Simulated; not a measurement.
# GaCuSe2 (I-42d): band gap by G0W0 on PBE

Wanted: the fundamental gap of GaCuSe2 (I-42d) with a many-body correction, and what it costs.

Calculated with an electronic-structure code; PBE, then G0W0 on it, plane waves, PAW.

**What was measured.**

- Gap 1.7 eV: thermal gap from Hall coefficient in intrinsic region, perpendicular to c; temperature-dependent Hall effect; bulk crystal (n-type Bridgman-grown single crystal) (“Growth and anisotropy of transport properties of CuGaSe2 single crystals”, 2018, pmc:6251020).

- Gap 1.72 eV: thermal gap from intrinsic conductivity perpendicular to c, 380-530 K; temperature-dependent electrical conductivity; bulk crystal (n-type Bridgman-grown single crystal) (“Growth and anisotropy of transport properties of CuGaSe2 single crystals”, 2018, pmc:6251020).

In doubt: one-shot GW on d or f shells is unsure (step 3), so the values of those runs are not to be relied on.

## Step 1: The structure

Symmetry: I-42d, No. 122, tetragonal system. The conventional cell has a = 5.619 Å, b = 5.619 Å, c = 11.026 Å, α = 90.00°, β = 90.00°, γ = 90.00°. Ga has 4 Se at 2.42 Å nearest. Nearest to Cu lie 4 Se at 2.42 Å. Se has 2 Ga at 2.42 Å and 2 Cu at 2.42 Å nearest. Farther neighbours and most contacts between anions are not listed.

As a file:

```cif
data_structure
_symmetry_space_group_name_H-M 'I-42d'
_symmetry_Int_Tables_number 122
_cell_length_a 5.6191
_cell_length_b 5.6191
_cell_length_c 11.0260
_cell_angle_alpha 90.000
_cell_angle_beta 90.000
_cell_angle_gamma 90.000
_cell_volume 348.14
loop_
_atom_site_label
_atom_site_type_symbol
_atom_site_symmetry_multiplicity
_atom_site_Wyckoff_symbol
_atom_site_fract_x
_atom_site_fract_y
_atom_site_fract_z
_atom_site_occupancy
Ga1 Ga 4 b 0.50000 0.50000 0.00000 1
Cu1 Cu 4 a 0.00000 0.00000 0.00000 1
Se1 Se 8 d 0.25062 0.25000 0.12500 1
```

The cell and positions come from the Crystallography Open Database and are kept as given unless a step says otherwise.

## Step 2: Bands along the symmetry lines

The cheap functional maps the bands first; the places of the edges decide which points the dearer methods must see.

This step: DFT, PBE, plane waves, PAW; PAW set soft_1.

The input, input.yaml:

```yaml
crystal:
  lattice:
    - [-2.80955, 2.80955, 5.513]
    - [2.80955, -2.80955, 5.513]
    - [2.80955, 2.80955, -5.513]
  atoms:
    - { symbol: Ga, position: [0.5, 0.5, 0.0] }
    - { symbol: Ga, position: [0.25, 0.75, 0.5] }
    - { symbol: Cu, position: [0.0, 0.0, 0.0] }
    - { symbol: Cu, position: [0.75, 0.25, 0.5] }
    - { symbol: Se, position: [0.375, 0.37562, 0.50062] }
    - { symbol: Se, position: [0.62438, 0.125, 0.99938] }
    - { symbol: Se, position: [0.875, 0.87438, 0.49938] }
    - { symbol: Se, position: [0.12562, 0.625, 0.00062] }
kpoints:
  mp_grid: { grid: [6, 6, 6] }
  band_path:
    path:
      - [[0.0, 0.0, 0.0], [0.0, 0.0, 0.5], [0.25, 0.25, 0.25], [0.0, 0.5, 0.0], [0.0, 0.0, 0.0], [0.5, 0.5, -0.5], [0.31492883, 0.68507117, -0.31492883]]
      - [[-0.31492883, 0.31492883, 0.31492883], [0.0, 0.0, 0.0]]
      - [[0.0, 0.0, 0.5], [-0.12985765, 0.12985765, 0.5]]
      - [[0.5, 0.5, -0.12985765], [0.5, 0.5, -0.5]]
    npoints: 10
hamiltonian:
  xc: pbe
  pseudopotentials: { kind: paw, paw: { folder: soft_1 } }
scf:
  occupations: { method: fermi_dirac, width: 0.02 }
  n_extra_bands: 6
output:
  eigenvalues: true
  forces: true
  stress: true
```

On the command line:

```bash
$ dft run input.yaml --threads 24 --pin off --max-ram 110592MiB --backend cuda --events-out ev --progress --plain --runs-dir out --devices 1 --max-vram 157GiB
```

Numbers of over 12 decimals in the logs are rounded to 6 here.

What it wrote:

```text
scf.n_extra_bands = 6 over 64 filled bands (N_el = 128.0): the run solves 70 bands
GPUs: using 1 of 1 available (devices: 1).
Engine: dft, aarch64-unknown-linux-gnu
Pseudopotentials: kind: paw
Pseudopotential: Ga, paw, valence charge 13, recommended cutoff 420 eV (normal), soft_1/Ga.paw
Pseudopotential: Cu, paw, valence charge 19, recommended cutoff 420 eV (normal), soft_1/Cu.paw
Pseudopotential: Se, paw, valence charge 16, recommended cutoff 420 eV (normal), soft_1/Se.paw
Functional definition: PBE
  parameter kappa = 0.804
  parameter beta = 0.066725
  exchange = pbe_x(kappa = kappa, mu = beta*pi^2/3)
  correlation = pbe_c(beta = beta)
device memory: the entry about to start is reckoned to put 4.6 GiB on a device that reports 182.5 GiB free (of which the cap on the GPU budget leaves the run 157.0 GiB)
GPU FFT provider: cuFFT
GPU libraries: cuBLAS 13.8.1, cuFFT 12.4.0, cuSOLVER 12.3.2
GPU matrix products: emulated (plane waves: as basis.precision tells), large ones in fixed point in workspaces of 1.00 GiB
Crystal: 8 atoms, lattice volume = 174.069 Å³
Basis set: ecut = 420 eV, 3451 PW (Γ), exchange–correlation on 96×96×96 points (8 copies of the dense FFT grid, shifted against one another)
Bands: 70, of which v1, the nominal top of the filled ones, is band 64 counted from 1 (63 counted from 0)
Symmetry: 8 space group operations
Space group: I-42d (ITA 122), of the structure as read, at distance tolerance 5.6e-5 Å
k-points: 30 of 216 (time reversal used)
Non-local potential: Ga, projectors of the file, l = 0: 2, l = 1: 2, l = 2: 3, l = 3: 1
Non-local potential: Cu, projectors of the file, l = 0: 3, l = 1: 2, l = 2: 3, l = 3: 1
Non-local potential: Se, projectors of the file, l = 0: 2, l = 1: 2, l = 2: 3, l = 3: 1
PAW form: soft (Blöchl's): semilocal exchange-correlation on the pseudo side does not see the compensation charge
PAW one-centre angular grid: Ga, 590 points (default); XC on 64 Gauss nodes
PAW one-centre angular grid: Cu, 590 points (default); XC on 64 Gauss nodes
PAW one-centre angular grid: Se, 590 points (default); XC on 64 Gauss nodes
Initial density: superposition of atomic densities (chi_scale 0.1, normalization cell, long waves kept (reshape's long-wave potential 0.00 eV rms))
Initial wavefunctions: pseudopotential atomic-orbital guess
GPU buffer pool allocated for 110592 grid points (all kernels)
GPU transforms: local potential and band sums: pruned to the plane-wave sphere, on 45×45×45
Functional: x = pbe(κ = 0.804, μ = 0.219515), c = pbe(β = 0.066725)
SCF iter   1: F=—  HF=-42697.627941 eV  |F-HF|=—  |Δ(HF+E_count)|=         —  Δρ=5.70e-2  dr2=4.13e0  ethr=3.10e-3  ⟨swp⟩=5.4  Hψ=7294  notcnv=0
preconditioner: auto → Resta (q_TF=auto, 2.592 Å⁻¹)  ε∞=5.4  [insulator: Δε(μ)=0.558 eV  Ē_g=11.404 eV  σ=0.020 eV  W_gap=1.00  n_scr=60 (ndim 8)  ℏωp=23.9 eV  f_vac=0.054  D(μ)=0.00/eV (n_scr^D=0)  ε∞_Penn≈5.4]
SCF iter   2: F=—  HF=-42696.886652 eV  |F-HF|=—  |Δ(HF+E_count)|=   7.41e-1  Δρ=4.31e-2  dr2=1.71e0  ethr=3.10e-3  ⟨swp⟩=2.6  Hψ=3801  notcnv=0  defer=30
preconditioner: auto → Kerker (q_TF=auto, 2.592 Å⁻¹)  [metal: Δε(μ)=0.014 eV  Ē_g=10.811 eV  σ=0.020 eV  W_gap=0.18  n_scr=60 (ndim 8)  ℏωp=23.9 eV  f_vac=0.070  D(μ)=0.23/eV (n_scr^D=0)]
SCF iter   3: F=—  HF=-42696.698939 eV  |F-HF|=—  |Δ(HF+E_count)|=   1.88e-1  Δρ=2.33e-2  dr2=7.49e-1  ethr=1.34e-3  ⟨swp⟩=2.0  Hψ=4650  notcnv=0  defer=30
SCF iter   4: F=—  HF=-42696.506912 eV  |F-HF|=—  |Δ(HF+E_count)|=   1.92e-1  Δρ=1.06e-2  dr2=1.32e-1  ethr=5.85e-4  ⟨swp⟩=2.4  Hψ=3131  notcnv=0  defer=30
SCF iter   5: F=—  HF=-42696.506826 eV  |F-HF|=—  |Δ(HF+E_count)|=   8.59e-5  Δρ=3.67e-3  dr2=1.85e-2  ethr=1.03e-4  ⟨swp⟩=2.5  Hψ=3321  notcnv=0  defer=30
SCF iter   6: F=—  HF=-42696.502129 eV  |F-HF|=—  |Δ(HF+E_count)|=   4.70e-3  Δρ=2.01e-3  dr2=7.74e-3  ethr=1.44e-5  ⟨swp⟩=2.0  Hψ=3300  notcnv=0  defer=30
SCF iter   7: F=—  HF=-42696.505649 eV  |F-HF|=—  |Δ(HF+E_count)|=   3.52e-3  Δρ=8.96e-4  dr2=1.57e-3  ethr=6.05e-6  ⟨swp⟩=3.0  Hψ=3900  notcnv=0  defer=30
SCF iter   8: F=—  HF=-42696.505021 eV  |F-HF|=—  |Δ(HF+E_count)|=   6.28e-4  Δρ=8.98e-4  dr2=6.98e-4  ethr=1.23e-6  ⟨swp⟩=2.0  Hψ=3898  notcnv=0  defer=30
SCF iter   9: F=—  HF=-42696.505658 eV  |F-HF|=—  |Δ(HF+E_count)|=   6.37e-4  Δρ=2.38e-4  dr2=8.95e-5  ethr=5.45e-7  ⟨swp⟩=2.0  Hψ=2700  notcnv=0  defer=30
SCF iter  10: F=—  HF=-42696.505772 eV  |F-HF|=—  |Δ(HF+E_count)|=   1.14e-4  Δρ=7.65e-5  dr2=6.70e-6  ethr=7.00e-8  ⟨swp⟩=2.0  Hψ=2906  notcnv=0  defer=30
SCF iter  11: F=—  HF=-42696.505776 eV  |F-HF|=—  |Δ(HF+E_count)|=   3.66e-6  Δρ=1.26e-5  dr2=2.45e-7  ethr=5.24e-9  ⟨swp⟩=2.0  Hψ=2926  notcnv=0  defer=30
SCF iter  12: F=-42696.505775 eV  HF=-42696.505775 eV  |F-HF|=3.81e-8  |Δ(HF+E_count)|=   1.03e-7  Δρ=7.01e-6  dr2=7.98e-8  ethr=7.81e-11  ⟨swp⟩=9.9  Hψ=10036  notcnv=0
SCF 1 converged in 12 iterations: F = -42696.505775 eV  dr2 = 7.98e-8
  greatest PAW one-centre occupation: 1.000 electrons in one spin orbital (limit 2), on the Se atom at site 4 (counted from 0), in its partial waves of l = 2
device memory: the entry about to start is reckoned to put 12.2 GiB on a device that reports 182.5 GiB free (of which the cap on the GPU budget leaves the run 157.0 GiB)
NSCF: frozen V_eff on 94 k-points, pencils in batches of 32, up to order 308
SCF converged after 12 iterations
Free energy (F): -42696.505775 eV
Harris-Foulkes:  -42696.505775 eV  (|F-HF|=3.81e-8)
Internal energy: -42696.505768 eV  (E = F + TS)
E sigma→0 (E₀):  -42696.505772 eV
Entropy (-TS):   -0.000007 eV (-0.001 meV/atom)
Fermi energy:    8.654994 eV
--- Per-component energies (eV) ---
  E_band       = -2654.574845
  E_kinetic    = 1189.806370
  E_local      = -25672.115633  (includes V_loc(G=0)·N_el)
  E_nonlocal   = 193.797162
  E_hartree    = 12676.845853
  E_xc         = -603.530698
  E_vxc        = -649.709259  (∫ρ·V_xc dr)
  E_paw        = -16145.203704  (= ΣΔE_a)
  E_vpaw       = -3070.067807  (= ΣTr[D̂ρ^β])
  E_aug_tail   = 0.000064  (compensation charges beyond the density's cutoff)
  E_ewald      = -14336.105182
  E_smearing   = -0.000007  (= −TS)
  E_closure    = -0.000000  (closes the sum)
  Σ components = -42696.505775   (vs F -42696.505775, Δ=0.00e0)
--- Forces (eV/Å), atoms counted from 1 ---
  atom   1  Ga    -0.00000000    -0.00000000    -0.00000000
  atom   2  Ga     0.00000000     0.00000000    -0.00000000
  atom   3  Cu     0.00000000     0.00000000    -0.00000000
  atom   4  Cu     0.00000000    -0.00000000    -0.00000000
  atom   5  Se    -0.39239516     0.00000000     0.00000000
  atom   6  Se    -0.00000000     0.39239516    -0.00000000
  atom   7  Se     0.39239516    -0.00000000    -0.00000000
  atom   8  Se     0.00000000    -0.39239516     0.00000000
  max |Σ_I F_I| component: 4.55e-18 eV/Å
--- Stress (GPa, compression-positive) ---
        2.790216      -0.000000      -0.000000
       -0.000000       2.790216      -0.000000
        0.000000       0.000000       2.966424
  P = ⅓ Tr σ = 2.8490 GPa (28.490 kbar)
--- Band table (eV; the first three rows and the last of 30) ---
  k-point 0: bands = [... 60 lower, 7.0088, 8.4101, 8.4101, 8.5379, 8.7717, 10.4448, 10.8130, 12.5284, ... 2 higher]
  k-point 1: bands = [... 60 lower, 7.1242, 7.4335, 8.1779, 8.3381, 9.8847, 10.7234, 11.6080, 12.2554, ... 2 higher]
  k-point 2: bands = [... 60 lower, 7.3216, 7.3716, 7.8547, 8.1623, 10.2839, 10.5211, 11.6542, 12.0026, ... 2 higher]
  k-point 29: bands = [... 60 lower, 7.3113, 7.3113, 7.6284, 7.6284, 10.4157, 10.4157, 10.5002, 10.5002, ... 2 higher]
```

The job ended after 2.2 s (1 × NVIDIA GB200 with 24 threads of Arm Neoverse V2, shared host; peak memory 1.1 GiB; 4.6 s of CPU time).

The column dr2 measures how far the density is from self-consistency, as an energy; F and HF (Harris–Foulkes) agree once it is small.

Numbers from this step:

* pressure: 2.849 GPa
* filled bands: 64
* gap: 0.2338 eV
* valence top at: Γ
* conduction bottom at: Γ
* least direct gap: 0.2338 eV

The gap is direct, at Γ.

Electronic bands along the path, in eV, zero at the top of the highest nominally filled band:

| point | band 61 | band 62 | band 63 | band 64 | band 65 | band 66 | band 67 | band 68 |
| --- | --- | --- | --- | --- | --- | --- | --- | --- |
| Γ | -1.53 | -0.13 | -0.13 | 0.00 | 0.23 | 1.91 | 2.28 | 3.99 |
| halfway | -1.29 | -1.24 | -0.63 | -0.28 | 1.70 | 2.23 | 3.21 | 3.59 |
| X | -0.82 | -0.82 | -0.50 | -0.50 | 1.19 | 1.19 | 3.32 | 3.32 |
| halfway | -0.83 | -0.83 | -0.60 | -0.60 | 1.40 | 1.40 | 3.21 | 3.21 |
| P | -0.85 | -0.85 | -0.68 | -0.68 | 1.63 | 1.63 | 3.05 | 3.05 |
| halfway | -1.12 | -1.07 | -0.76 | -0.74 | 1.74 | 2.17 | 3.17 | 3.81 |
| N | -1.34 | -1.22 | -1.10 | -0.55 | 2.20 | 2.59 | 3.23 | 4.14 |
| halfway | -1.43 | -1.06 | -0.61 | -0.24 | 1.60 | 2.56 | 2.84 | 3.34 |
| Γ | -1.53 | -0.13 | -0.13 | 0.00 | 0.23 | 1.91 | 2.28 | 3.99 |
| halfway | -1.46 | -0.89 | -0.52 | -0.52 | 1.64 | 2.01 | 2.44 | 2.84 |
| M | -1.23 | -1.23 | -0.91 | -0.91 | 1.88 | 1.88 | 1.96 | 1.96 |
| halfway | -1.28 | -1.08 | -0.94 | -0.78 | 1.85 | 2.13 | 2.20 | 2.46 |
| S | -1.41 | -1.19 | -0.74 | -0.56 | 1.98 | 2.41 | 2.52 | 3.46 |
| jump to S0 | -1.41 | -1.19 | -0.74 | -0.56 | 1.98 | 2.41 | 2.52 | 3.46 |
| halfway | -1.42 | -1.09 | -0.69 | -0.42 | 1.89 | 2.78 | 3.09 | 3.27 |
| Γ | -1.53 | -0.13 | -0.13 | 0.00 | 0.23 | 1.91 | 2.28 | 3.99 |
| jump to X | -0.82 | -0.82 | -0.50 | -0.50 | 1.19 | 1.19 | 3.32 | 3.32 |
| halfway | -0.83 | -0.83 | -0.56 | -0.56 | 1.27 | 1.27 | 3.49 | 3.49 |
| R | -0.85 | -0.85 | -0.69 | -0.69 | 1.47 | 1.47 | 3.84 | 3.84 |
| jump to G | -0.85 | -0.85 | -0.69 | -0.69 | 1.47 | 1.47 | 3.84 | 3.84 |
| halfway | -1.00 | -1.00 | -0.93 | -0.93 | 2.01 | 2.01 | 2.59 | 2.59 |
| M | -1.23 | -1.23 | -0.91 | -0.91 | 1.88 | 1.88 | 1.96 | 1.96 |

## Step 3: One-shot GW

Now the one-shot GW correction: screening in the RPA, then the self-energy of the levels asked for. This step takes PAW set soft_1 files.

This step: G0W0 on PBE, plane waves, PAW; PAW set soft_1.

input.yaml, the sections that differ from step 2:

```yaml
kpoints:
  mp_grid: { grid: [4, 4, 4] }
scf:
  occupations: { method: fixed }
gw:
  n_empty_bands: 954
  ecut_chi: 180.0
  qp_bands: [v2, c2]
  qp_kpoints: band_edges
  screening: { model: contour_deformation }
# crystal, hamiltonian: as in step 2
# output: removed
```

What it wrote:

```text
GPUs: using 1 of 1 available (devices: 1).
[...]
Crystal: 8 atoms, lattice volume = 174.069 Å³
Basis set: ecut = 420 eV, 3451 PW (Γ)
Bands: 77, of which v1, the nominal top of the filled ones, is band 64 counted from 1 (63 counted from 0)
Symmetry: 8 space group operations
[...]
k-points: 13 of 64 (time reversal used)
[...]
SCF iter   1: F=—  HF=-42697.620019 eV  |F-HF|=—  |Δ(HF+E_count)|=         —  Δρ=5.71e-2  dr2=4.13e0  ethr=3.10e-3  ⟨swp⟩=4.5  Hψ=2816  notcnv=0  defer=131
[...]
SCF iter   6: F=—  HF=-42696.495415 eV  |F-HF|=—  |Δ(HF+E_count)|=   2.20e-3  Δρ=9.61e-4  dr2=1.97e-3  ethr=1.19e-5  ⟨swp⟩=2.0  Hψ=1403  notcnv=0  defer=143
[...]
SCF iter   9: F=—  HF=-42696.497036 eV  |F-HF|=—  |Δ(HF+E_count)|=   3.71e-5  Δρ=4.81e-5  dr2=2.97e-6  ethr=4.71e-8  ⟨swp⟩=2.0  Hψ=1244  notcnv=0  defer=92
[...]
SCF iter  11: F=-42696.497043 eV  HF=-42696.497043 eV  |F-HF|=3.17e-9  |Δ(HF+E_count)|=   2.46e-7  Δρ=2.39e-6  dr2=7.70e-9  ethr=7.81e-11  ⟨swp⟩=9.2  Hψ=4028  notcnv=0
SCF 1 converged in 11 iterations: F = -42696.497043 eV  dr2 = 7.70e-9
[...]
NSCF: frozen V_eff on 13 k-points
the band table was solved once the SCF had ended and its energy, with any forces and stress, was formed, with the checks that follow a solve (3589 applications of the Hamiltonian). They found nothing against the state; the energy, forces and stress were not computed again (output.eigenvalues in the input reference)
[...]
G₀W₀ screening: q 1/13
[... further progress lines ...]
[...]
SCF converged after 11 iterations
[...]
--- G₀W₀: contour deformation, 9 samples at zero and on the imaginary axis and 2 off it, 64 q-points, 954 empty bands' worth ---
  eigenvalues of the whole cell's RPA ε∞ on this k-mesh (on a slab, of 1 + 4πα/V) = 45.6903, 45.6903, 136.0841; static W/v taken at q = 0 is 0.015306
  gw.qp_kpoints: band_edges: 8 of 13 stored k-points solved, in 1 pass; an edge of the gap read off the rows below is read off those points alone
    valence top: of the k-points left out ik 8 came nearest to being solved in a further pass, in band 63 (counted from 1, as in the quasiparticle table): it holds the edge there only if its correction is more favourable than any solved in that band by at least 0.473 eV; those differ by 0.056 eV
    conduction bottom: of the k-points left out ik 7 came nearest to being solved in a further pass, in band 66 (counted from 1, as in the quasiparticle table): it holds the edge there only if its correction is more favourable than any solved in that band by at least 1.242 eV; those differ by 0.181 eV
    ik  band        ε_KS         Σx   Σc(E_QP)       V_xc       Z   E_QP_lin       E_QP  E_QP is
     0    63      8.4122   -31.2546     4.4778   -26.4129  0.6661     8.0239     8.0484  root
     0    64      8.5406   -31.6903     4.5795   -26.7508  0.6652     8.1568     8.1806  root
     0    65      8.7722   -11.1930    -3.6282   -14.8921  0.7269     8.8436     8.8432  root
     0    66     10.4455    -9.6136    -3.3750   -12.9033  0.7258    10.3610    10.3602  root
     1    63      7.9141   -33.9367     5.7451   -27.8557  0.6415     7.5581     7.5782  root
     1    64      8.2571   -31.5614     4.7419   -26.4489  0.6615     7.8606     7.8866  root
     1    65     10.2364   -12.5252    -3.6290   -16.2324  0.7111    10.3152    10.3146  root
     1    66     10.7663   -11.7510    -3.6164   -15.4295  0.7125    10.8288    10.8284  root
     2    63      8.0399   -32.9894     5.3927   -27.2276  0.6507     7.6450     7.6709  root
     2    64      8.0399   -32.9894     5.3927   -27.2276  0.6507     7.6450     7.6709  root
     2    65      9.7272   -11.7101    -3.5861   -15.3824  0.7196     9.8141     9.8134  root
     2    66      9.7272   -11.7101    -3.5861   -15.3824  0.7196     9.8141     9.8134  root
     3    63      7.9288   -32.3158     5.1375   -26.8281  0.6514     7.5562     7.5786  root
     3    64      8.3001   -31.9960     4.8733   -26.7632  0.6590     7.9168     7.9407  root
     3    65     10.1435   -13.1870    -3.4081   -16.6471  0.7117    10.1957    10.1954  root
     3    66     11.0993   -12.1066    -3.7819   -15.9838  0.7060    11.1955    11.1945  root
     6    63      8.0764   -32.7330     5.1837   -27.1890  0.6537     7.6920     7.7162  root
     6    64      8.1240   -32.5814     5.1597   -27.0618  0.6535     7.7400     7.7640  root
     6    65      9.8894   -11.2671    -3.7294   -15.0761  0.7194     9.9696     9.9690  root
     6    66     10.6675   -12.1327    -3.6044   -15.8099  0.7112    10.7408    10.7403  root
     9    63      7.4935   -35.7193     6.4010   -29.0052  0.6262     7.1638     7.1804  root
     9    64      8.1047   -32.2907     5.0664   -26.8636  0.6547     7.7199     7.7441  root
     9    65     10.4716   -12.9311    -3.5627   -16.5889  0.7086    10.5677    10.5668  root
     9    66     10.6859   -11.7999    -3.6113   -15.4696  0.7120    10.7446    10.7443  root
    11    63      7.6544   -34.6201     5.9908   -28.3067  0.6344     7.3139     7.3319  root
    11    64      7.6544   -34.6201     5.9908   -28.3067  0.6344     7.3139     7.3319  root
    11    65     10.4594   -12.3225    -3.6885   -16.1021  0.7111    10.5513    10.5504  root
    11    66     10.4594   -12.3225    -3.6885   -16.1021  0.7111    10.5513    10.5504  root
    12    63      7.6311   -35.1890     6.2231   -28.6278  0.6329     7.2724     7.2930  root
    12    64      7.6311   -35.1890     6.2231   -28.6278  0.6329     7.2724     7.2930  root
    12    65     10.4165   -13.6609    -3.2065   -16.9469  0.7091    10.4966    10.4960  root
    12    66     10.4165   -13.6609    -3.2065   -16.9469  0.7091    10.4966    10.4960  root
```

It took 59 s on 1 × NVIDIA GB200 with 24 threads; peak memory 4.7 GiB.

Numbers from this step:

| Quantity | Value |
| --- | --- |
| bands summed | 1018 |
| RPA ε∞ on this mesh (eigenvalues) | 45.69, 45.69, 136.1 |
| plane waves in the screening matrix | 977 |
| q-points in the mesh | 64 |
| G0W0 gap on the mesh | 0.6625 eV |
| k of the valence top | 0, 0, 0 |
| k of the conduction bottom | 0, 0, 0 |
| starting gap on the mesh | 0.2316 eV |
| Z at the valence top | 0.6652 |
| Z at the conduction bottom | 0.7269 |
| least direct G0W0 gap on the computed points | 0.6625 eV |

The gap on the mesh goes from 0.23 eV to 0.66 eV, a correction of +0.43 eV. Between the two edge states, bare exchange in place of the xc potential would open the gap by 8.64 eV, and correlation takes back 8.21 eV.

(Part 1 of 2 ends here.)

[Paths, hosts, dates, memory and timing lines, banners, echoed tables and standing remarks are left out of the program output.]

[Logs are printed without paths, hosts, clocks, repeated set-up lines and the standing remarks that a program may print on its own settings, such as how far it seeks lower states.]

[Runs of the session that timed out or met a known fault of the program may be left out.]

[Cells called generated may have been cut or substituted from an entry of the Crystallography Open Database or the Materials Project.]

[Hosts, paths, dates, database ids (printed as entryN), source tags and the programs' standing remarks are cut or masked in the printed files.]
